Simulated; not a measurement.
## Formation energy and levels of the substitutional impurity Co_Li in LiF (Fm-3m)

Aim: at which Fermi levels does Co_Li in LiF (Fm-3m) change its charge? The model is a cell of 54 host atoms with 1 Li taken out and 1 Co put in.

Main program and level: unnamed code; place-levels on PBEsol runs: charge-transition levels and formation energies with image-charge correction and potential alignment at the atomic sites; PAW set soft_1.

## 1. The structure

The cell holds 54 atoms: 26 Li, 27 F and 1 Co. Cell: a = 8.499 Å, b = 8.499 Å, c = 8.499 Å, α = 60.0°, β = 60.0°, γ = 60.0°. It derives from LiF (space group Fm-3m). Nearest the centre at fractional (0.667, 0.667, 0.333): Co51 at 0.00 Å, F28 at 2.00 Å, F34 at 2.00 Å, F32 at 2.00 Å, F44 at 2.00 Å, F46 at 2.00 Å, F50 at 2.00 Å, Li13 at 2.83 Å.

Known beforehand: the electronic dielectric constant, 2.09, and the static one, 9.46, from a response run on this crystal (DFPT, PBEsol) at that run's own cell.

The cell's shortest repeat is 8.5 Å.

## 2. Charge states

A transition level is the Fermi level at which two charge states cost the same, so each charge needs its own total energy, at its own relaxed structure.

Each atom starts 0.05 Å or so off its site in a random direction: a symmetric start keeps its symmetry, and would miss off-centre moves and Jahn–Teller distortions. Forces are taken at one point at (¼, ¼, ¼). The cell holds 1 electron fewer than the neutral one, with a uniform background that keeps it neutral on the whole. The electron count is odd, so at least one spin is unpaired; this run locks the moment at 1 μB.

The sampling was tested on the host first: at the k-points planned (1x1x1 shifted 0.25 0.25 0.25) its energy lies 0.006 eV an atom from the dense-mesh value, under the bound of 0.02 eV set for this test; that bounds the host's error, not the defect's.

One of the inputs; charge, spin and start change from state to state.

qp1_M1.relax_smeared/input.yaml reads:

```yaml
crystal:
  lattice:
    - [0.0, 6.00988155, 6.00988155]
    - [6.00988155, 0.0, 6.00988155]
    - [6.00988155, 6.00988155, 0.0]
  atoms:
    - { symbol: Li, position: [0.0, 0.0, 0.0] }
    - { symbol: F, position: [0.16666667, 0.16666667, 0.16666667] }
[... 6 atom lines left out ...]
    - { symbol: Li, position: [0.0, 0.33333333, 0.33333333] }
[... 3 atom lines left out ...]
    - { symbol: Li, position: [0.0, 0.66666667, 0.0] }
[... 1 atom line left out ...]
    - { symbol: Li, position: [0.0, 0.66666667, 0.33333333] }
[... 5 atom lines left out ...]
    - { symbol: Li, position: [0.33333333, 0.0, 0.33333333] }
[... 6 atom lines left out ...]
    - { symbol: F, position: [0.5, 0.5, 0.5] }
[... 3 atom lines left out ...]
    - { symbol: F, position: [0.5, 0.83333333, 0.16666667] }
    - { symbol: Li, position: [0.33333333, 0.66666667, 0.33333333] }
    - { symbol: F, position: [0.5, 0.83333333, 0.5] }
    - { symbol: Li, position: [0.33333333, 0.66666667, 0.66666667] }
[... 1 atom line left out ...]
    - { symbol: Li, position: [0.66666667, 0.0, 0.0] }
[... 1 atom line left out ...]
    - { symbol: Li, position: [0.66666667, 0.0, 0.33333333] }
    - { symbol: F, position: [0.83333333, 0.16666667, 0.5] }
[... 3 atom lines left out ...]
    - { symbol: F, position: [0.83333333, 0.5, 0.16666667] }
    - { symbol: Li, position: [0.66666667, 0.33333333, 0.33333333] }
    - { symbol: F, position: [0.83333333, 0.5, 0.5] }
    - { symbol: Li, position: [0.66666667, 0.33333333, 0.66666667] }
[... 1 atom line left out ...]
    - { symbol: Li, position: [0.66666667, 0.66666667, 0.0] }
    - { symbol: F, position: [0.83333333, 0.83333333, 0.16666667] }
    - { symbol: Co, position: [0.66666667, 0.66666667, 0.33333333], spin: 1.0 }
[... 1 atom line left out ...]
    - { symbol: Li, position: [0.66666667, 0.66666667, 0.66666667] }
    - { symbol: F, position: [0.83333333, 0.83333333, 0.83333333] }
  host:
    repeats: [3, 3, 3]
    atoms:
      - { symbol: Li, position: [0.0, 0.0, 0.0] }
      - { symbol: F, position: [0.5, 0.5, 0.5] }
total_charge: 1
basis:
  ecutwfc: 420
  xc_grid: 2
hamiltonian:
  xc: pbesol
  pseudopotentials: { kind: paw, paw: { folder: soft_1 }, xc_functional: pbe }
kpoints:
  mp_grid: { grid: [1, 1, 1], shift: [0.25, 0.25, 0.25] }
magnetization:
  spin_polarized: true
  initial_magnetization: 1
  spin_locking: { lock_magnetization: hard }
scf:
  occupations: { method: fermi_dirac, width: 0.01 }
  max_iter: 80
output:
  forces: true
  charged_corrections:
    epsilon: 2.09
    static_epsilon: 9.46
    defect_position: [0.666667, 0.666667, 0.333333]
relax:
  f_tol: 0.02
  max_steps: 80
  random_displacement: { amplitude: 0.05, seed: 2317 }
checkpoint:
  write: "../qp1_M1.relax_smeared.run"
  compress: false
  write_wavefunctions: true
  write_every: 100000
```

Command:

```sh
$ dft run input.yaml --threads 4 --pin off --max-ram 7536MiB --backend cpu --events-out ev --progress --plain --runs-dir out
```

Defect states can disperse in a cell of this size, so the energy is taken again at a 2×2×2 shifted mesh, on the relaxed structure.

The run of this state that the levels use, under PBEsol:

qp1_M1.point/input.yaml reads:

```yaml
crystal:
  checkpoint: "../qp1_M1.relax_smeared.run"
  host: checkpoint
total_charge: 1
basis:
  ecutwfc: 420
  xc_grid: 2
hamiltonian:
  xc: pbesol
  pseudopotentials: { kind: paw, paw: { folder: soft_1 }, xc_functional: pbe }
kpoints:
  mp_grid: { grid: [2, 2, 2], shift: [0.5, 0.5, 0.5] }
magnetization:
  spin_polarized: true
  initial_magnetization: 1
  spin_locking: { lock_magnetization: hard }
scf:
  occupations: { method: fermi_dirac, width: 0.01 }
  max_iter: 80
output:
  forces: true
  eigenvalues: true
  charged_corrections:
    epsilon: 2.09
    static_epsilon: 9.46
    defect_position: [0.666667, 0.666667, 0.333333]
  eigenstates: { localisation: true }
  populations: true
  efg: {}
  band_densities: [{ bands: [v1, v1] }, { bands: [c1, c1] }]
  write_density: true
  write_potential: true
  volumetric_format: npy
checkpoint:
  read: "../qp1_M1.relax_smeared.run"
  write: "../qp1_M1.point.run"
  compress: false
  write_wavefunctions: false
  write_every: 100000
```

Relaxations under PBEsol at one point at (¼, ¼, ¼); times on 4 threads of Arm Neoverse V1, shared host:

```csv
charge,moment (μB),occupations,outcome,steps,largest displacement against the far atoms (Å),time
0,0,fixed,not converged,3,-,51 s
0,0,fermi-dirac,converged,5,0.11,42 s
0,2,fixed,converged,4,0.11,40 s
+1,1,fixed,not converged,-,-,68 s
+1,1,fermi-dirac,converged,12,0.09,2.6 min
+1,3,fixed,converged,6,0.08,67 s
+2,0,fixed,converged,9,0.16,44 s
+2,4,fixed,converged,26,0.13,5.1 min
+2,2,fixed,converged,7,0.18,93 s
```

Single points under PBEsol at a 2×2×2 shifted mesh; times on 4 threads of Arm Neoverse V1, shared host:

```csv
charge,moment (μB),occupations,outcome,time
0,0,fermi-dirac,converged,38 s
0,2,fermi-dirac,converged,74 s
+1,1,fermi-dirac,converged,1.9 min
+1,3,fermi-dirac,converged,92 s
+2,0,fermi-dirac,converged,29 s
+2,4,fermi-dirac,converged,80 s
+2,2,fermi-dirac,converged,70 s
```

Distances (Å) from Co51 to the nearest atoms after relaxation with PBEsol:

```csv
charge,moment (μB),1.,2.,3.,4.,5.,6.
0,0,F 2.11,F 2.11,F 2.11,F 2.11,F 2.11,F 2.11
0,2,F 2.11,F 2.11,F 2.11,F 2.11,F 2.11,F 2.11
+1,1,F 1.92,F 1.92,F 1.96,F 1.96,F 2.06,F 2.06
+1,3,F 2.01,F 2.01,F 2.01,F 2.01,F 2.01,F 2.01
+2,0,F 1.84,F 1.84,F 1.84,F 1.84,F 1.84,F 1.84
+2,4,F 1.87,F 1.87,F 1.94,F 1.94,F 1.94,F 1.94
+2,2,F 1.83,F 1.83,F 1.91,F 1.91,F 1.91,F 1.91
```

## 3. Placing the levels, PBEsol

A charged cell interacts with its images and the background, and its potential has another zero than the host's. place-levels removes the first by a point-charge model, screened by the static dielectric constant since the ions have relaxed around the charge, and the second by comparing potentials at atoms far from the defect.

The host is a run of the defect-free crystal in the same cutoffs, grids and k-points, so that basis and sampling errors cancel in part in the differences. The host is run in a cell of 2 atoms on a matching mesh. Its band edges are searched through the zone by a band path, so the gap is smaller than, or equal to, that on the mesh. Chemical potentials are energies per atom of Li (bcc) and Co (hcp), run with the same functional and cutoff.

levels.point.yaml reads:

```yaml
host:
  run: host.point.run
states: [q0.point.run, q0_M2.point.run, qp1_M1.point.run, qp1_M3.point.run, qp2.point.run, qp2_M4.point.run, qp2_M2.point.run]
geometry_from:
  q0.point.run: q0.relax_smeared.run
  q0_M2.point.run: q0_M2.relax.run
  qp1_M1.point.run: qp1_M1.relax_smeared.run
  qp1_M3.point.run: qp1_M3.relax.run
  qp2.point.run: qp2.relax.run
  qp2_M4.point.run: qp2_M4.relax.run
  qp2_M2.point.run: qp2_M2.relax.run
chemical_potentials:
  Li:
    energy: -202.997011
    dataset: <sha256 of the dataset>
  Co:
    energy: -5092.998312
    dataset: <sha256 of the dataset>
epsilon: 2.09
static_epsilon: 9.46
vertical:
  - { from: qp1_M1.point.run, to: qp1_M1.point_neutral.run }
  - { from: qp1_M3.point.run, to: qp1_M3.point_neutral.run }
  - { from: qp2.point.run, to: qp2.point_neutral.run }
  - { from: qp2_M4.point.run, to: qp2_M4.point_neutral.run }
  - { from: qp2_M2.point.run, to: qp2_M2.point_neutral.run }
```

Command:

```sh
$ dft place-levels levels.point.yaml -- --threads 4 --pin off --max-ram 7536MiB
```

Numbers of over 12 decimals in the logs are rounded to 6 here.

The log of the run:

```text
[... repeated set-up lines and file paths are left out, and long positions are rounded to six places ...]
(+2/+1) 1.927 eV above the valence edge, 7.131 eV under the conduction edge
(+1/0) 4.778 eV above the valence edge, 4.279 eV under the conduction edge
formation energy of charge +2: -0.762 eV with the Fermi level at the valence edge
formation energy of charge +1: +1.165 eV with the Fermi level at the valence edge
formation energy of charge 0: +5.943 eV with the Fermi level at the valence edge
vertical +1 to 0: no energy, since no alignment is typed
  the change from vertical[0].from (qp1_M1.point.run) to vertical[0].to (qp1_M1.point_neutral.run): by its potential at epsilon 2.09 it stands at 0.667 0.667 0.333, with an rms radius of about 1.6 Å (0.9 0.9 0.9 Å across the planes of the cell's vectors); [...]
vertical +1 to 0: no energy, since no alignment is typed
  the change from vertical[1].from (qp1_M3.point.run) to vertical[1].to (qp1_M3.point_neutral.run): by its potential at epsilon 2.09 it stands at 0.666 0.667 0.335, with an rms radius of about 1.3 Å (0.8 0.8 0.8 Å across the planes of the cell's vectors); [...]
vertical +2 to 0: no energy, since no alignment is typed
  the change from vertical[2].from (qp2.point.run) to vertical[2].to (qp2.point_neutral.run): by its potential at epsilon 2.09 it stands at 0.666 0.667 0.333, with an rms radius of about 2.2 Å (1.3 1.3 1.3 Å across the planes of the cell's vectors); [...]
vertical +2 to 0: no energy, since no alignment is typed
  the change from vertical[3].from (qp2_M4.point.run) to vertical[3].to (qp2_M4.point_neutral.run): by its potential at epsilon 2.09 it stands at 0.667 0.666 0.332, with an rms radius of about 1.7 Å (1.0 1.0 1.0 Å across the planes of the cell's vectors); [...]
vertical +2 to 0: no energy, since no alignment is typed
  the change from vertical[4].from (qp2_M2.point.run) to vertical[4].to (qp2_M2.point_neutral.run): by its potential at epsilon 2.09 it stands at 0.667 0.667 0.333, with an rms radius of about 1.9 Å (1.1 1.1 1.1 Å across the planes of the cell's vectors); [...]
  edges by pbesol, gap 9.057 eV; the host is sampled to repeats of 17.00 Å
  the defect's cells are sampled to repeats of 17.00 Å, like sampling
  charge +2: -32069.9108 eV with its correction of +1.991 eV, at epsilon 9.46, aligned at sites: +0.4148 eV, mean over 21 atomic sites at or beyond 4.25 Å from the defect at [0.6667, 0.6667, 0.3333], with -0.000000 for the charge's moments and without [...]
  charge +1: -32066.9873 eV with its correction of +0.721 eV, at epsilon 9.46, aligned at sites: +0.4312 eV, mean over 21 atomic sites at or beyond 4.25 Å from the defect at [0.6667, 0.6667, 0.3333], with +0.000000 for the charge's moments and without [...]
  charge 0: +0.000 eV for its dipole among its images, +0.000 omitted
  charge +2: states[5] (qp2_M4.point.run) stands 0.590 eV higher, with a moment of 4.00 μB against 0.00
  charge +2: states[6] (qp2_M2.point.run) stands 0.619 eV higher, with a moment of 2.00 μB against 0.00
  charge +1: states[2] (qp1_M1.point.run) stands 0.503 eV higher, with a moment of 1.00 μB against 3.00
  charge 0: states[0] (q0.point.run) stands 1.404 eV higher, with a moment of 0.00 μB against 2.00
  states[0] (q0.point.run): levels filled in part (TS 0.026 eV): its energy is of no whole electron's
  of states[4] (qp2.point.run): it parts from the run at its places by a charge that spreads by about 1.3 Å along one vector (1.2 Å or more is wide), by its potential at epsilon 2.09, taken for that of held ions (one typed too small widens it), where the cell [...]
  of states[3] (qp1_M3.point.run): its alignment with the host at atomic sites is doubtful: the cell is too small to show whether the defect's potential has decayed: take a larger one
  of states[1] (q0_M2.point.run): its alignment with the host at atomic sites is doubtful: the cell is too small to show whether the defect's potential has decayed: take a larger one
  of states[5] (qp2_M4.point.run): it parts from the run that its charge is read beside by 2 carriers, of which the mean alone is read, by its potential at epsilon 2.09, taken for that of held ions (one typed too small widens it): that is narrow, but one of [...]
  of states[6] (qp2_M2.point.run): it parts from the run that its charge is read beside by 2 carriers, of which the mean alone is read, by its potential at epsilon 2.09, taken for that of held ions (one typed too small widens it): that is narrow, but one of [...]
  of states[2] (qp1_M1.point.run): its alignment with the host at atomic sites is doubtful: the cell is too small to show whether the defect's potential has decayed: take a larger one
  of states[0] (q0.point.run): its alignment with the host at atomic sites is doubtful: the cell is too small to show whether the defect's potential has decayed: take a larger one
  vertical[0].to (qp1_M1.point_neutral.run): levels filled in part (TS 0.017 eV): its energy is of no whole electron's
  vertical[1].to (qp1_M3.point_neutral.run): levels filled in part (TS 0.020 eV): its energy is of no whole electron's
  of vertical[2].from (qp2.point.run): it parts from the run at its places by a charge that spreads by about 1.3 Å along one vector (1.2 Å or more is wide), by its potential at epsilon 2.09, taken for that of held ions (one typed too small widens it), where [...]
  vertical[2].to (qp2.point_neutral.run): levels filled in part (TS 0.013 eV): its energy is of no whole electron's
  of vertical[3].from (qp2_M4.point.run): it parts from the run that its charge is read beside by 2 carriers, of which the mean alone is read, by its potential at epsilon 2.09, taken for that of held ions (one typed too small widens it): that is narrow, but [...]
  vertical[3].to (qp2_M4.point_neutral.run): levels filled in part (TS 0.012 eV): its energy is of no whole electron's
  of vertical[4].from (qp2_M2.point.run): it parts from the run that its charge is read beside by 2 carriers, of which the mean alone is read, by its potential at epsilon 2.09, taken for that of held ions (one typed too small widens it): that is narrow, but [...]
  vertical[4].to (qp2_M2.point_neutral.run): levels filled in part (TS 0.010 eV): its energy is of no whole electron's
```

The job ended after 0.87 s (4 threads of Arm Neoverse V1, shared host).

Levels between the charges placed, in eV above the valence top:

```csv
,gap (eV),(+2/+1),(+1/0)
PBEsol,9.06,1.93,4.78
```

Corrections by state:

```csv
charge,moment (μB),image terms and alignment (eV),band filling (eV),ε used,"over the lowest of its charge, as the program ranks them, band filling apart (eV)"
+2,0.0,1.991,-,9.46,0.000
+1,3.0,0.721,-,9.46,0.000
0,2.0,0.000,-,-,0.000
+2,4.0,2.081,-,9.46,0.590
+2,2.0,2.033,-,9.46,0.619
+1,1.0,0.702,-,9.46,0.503
0,0.0,0.000,-,-,1.404
```

The charged structures listed were also run neutral, and place-levels reads from each pair, by the potential or the spins, how wide the charge is by which they differ; that can be the carrier of either run.

```csv
charge,rms radius (Å),spread where it is widest against the cell (Å),wide from (Å),reading
+2,2.2,1.25,1.20,wide
+1,1.3,0.81,1.20,narrow
```

The neutral runs of these pairs need not share the spin of the lowest neutral state, and very wide values only mean spread over the cell.

From the program's caveats on the states, each cut to its opening words:

- charge +2: it parts from the run at its places by a charge that spreads by about 1.3 Å along one vector (1.2 Å or more is wide), by its potential at epsilon 2.09, taken [...]
- charge +2, +1 (3 μB), 0 (2 μB), +2 (4 μB), +2 (2 μB), +1 (1 μB), 0: its alignment with the host at atomic sites is doubtful: the cell is too small to show whether the defect's potential has decayed: take a larger one
- charge +2 (4 μB), +2 (2 μB): it parts from the run that its charge is read beside by 2 carriers, of which the mean alone is read, by its potential at epsilon 2.09, taken for that of held [...]

The host's formation energy from the elements is -2.957 eV per atom; it sets how far the chemical potentials can move.

Limit set by the element alone; other compounds of these elements are not counted. Chemical potentials from the elements' reference states: F 0.00 eV, Li -5.91 eV, Co 0.00 eV. Formation energy by charge state (F-rich; gap 9.06 eV):

```csv
charge,at valence top (eV),at conduction bottom (eV),correction included (eV)
+2,-6.68,11.44,1.99
+1,-4.75,4.31,0.72
0,0.03,0.03,0.00
```

```json
{"Fermi level (eV)": "0.00", "lowest formation energy (eV)": "-6.68"}
{"Fermi level (eV)": "0.82", "lowest formation energy (eV)": "-5.03"}
{"Fermi level (eV)": "1.65", "lowest formation energy (eV)": "-3.39"}
{"Fermi level (eV)": "2.47", "lowest formation energy (eV)": "-2.28"}
{"Fermi level (eV)": "3.29", "lowest formation energy (eV)": "-1.46"}
{"Fermi level (eV)": "4.11", "lowest formation energy (eV)": "-0.64"}
{"Fermi level (eV)": "4.94", "lowest formation energy (eV)": "0.03"}
{"Fermi level (eV)": "5.77", "lowest formation energy (eV)": "0.03"}
{"Fermi level (eV)": "6.59", "lowest formation energy (eV)": "0.03"}
{"Fermi level (eV)": "7.41", "lowest formation energy (eV)": "0.03"}
{"Fermi level (eV)": "8.23", "lowest formation energy (eV)": "0.03"}
{"Fermi level (eV)": "9.06", "lowest formation energy (eV)": "0.03"}
```

Limit set by the element alone; other compounds of these elements are not counted. Chemical potentials from the elements' reference states: Li 0.00 eV, F -5.91 eV, Co 0.00 eV. Formation energies (Li-rich), with the Fermi level at the valence top and at the conduction bottom (gap 9.06 eV):

```csv
charge,at valence top (eV),at conduction bottom (eV),correction included (eV)
+2,-0.76,17.35,1.99
+1,1.16,10.22,0.72
0,5.94,5.94,0.00
```

```
Fermi level (eV)  lowest formation energy (eV)
            0.00                         -0.76
            0.82                          0.88
            1.65                          2.53
            2.47                          3.63
            3.29                          4.46
            4.11                          5.28
            4.94                          5.94
            5.77                          5.94
            6.59                          5.94
            7.41                          5.94
            8.23                          5.94
            9.06                          5.94
```

## 4. What came out

```json
{"gap of the host": "9.06 eV (PBEsol)", "level (plus 2/plus 1)": "1.93 eV above the valence top", "level (plus 1/0)": "4.78 eV above the valence top", "lowest of the charges placed, just above the valence top (0.02 eV)": "+2", "lowest of the charges placed, just below the conduction bottom (0.02 eV)": "0", "lowest formation energy at mid-gap of the charges run, F-rich": "-0.22 eV", "lowest formation energy at mid-gap of the charges run, Li-rich": "5.69 eV"}
```

**Reading.** Of the charges placed (0, +1 and +2), the lowest changes at 1.93 eV (+2/+1) and 4.78 eV (+1/0) above the valence top, in a gap of 9.06 eV. Charges above +2 and below 0 were not placed, so these runs say nothing of levels that involve them. States placed: +2 at 0 μB, 4 μB and 2 μB; +1 at 3 μB and 1 μB; 0 at 2 μB and 0 μB. Other spin states or structures, where not listed, weren't placed. Corrections reach 2.1 eV, so the cell is small for these charges and their levels are rough. Co is taken at its element; compounds, which aren't counted here, bound the chemical potentials and would shift these formation energies. The program doubts the alignment of potentials for at least one state, a sign that the cell is small. Keep in mind: the images are only 8.5 Å apart; PBEsol makes the gap too small and tends to spread out bound carriers; where a gas molecule sets a chemical potential or the host's formation energy, its binding is uncorrected.

[Logs are printed without paths, hosts, clocks, repeated set-up lines and the standing remarks that a program may print on its own settings, such as how far it seeks lower states.]

[Hosts, paths, dates, database ids (printed as entryN), source tags and the programs' standing remarks are cut or masked in the printed files.]

[Where a table of states has a column of steps, it counts the stored structures, which are thinned; the runs took as many ionic steps or more.]

[A defect's name tells the site on which it was built; relaxed atoms can leave that site.]

[For some hosts the program warned that the k-mesh of the response run may be too coarse for force constants and the static dielectric constant; such warnings are not shown here.]
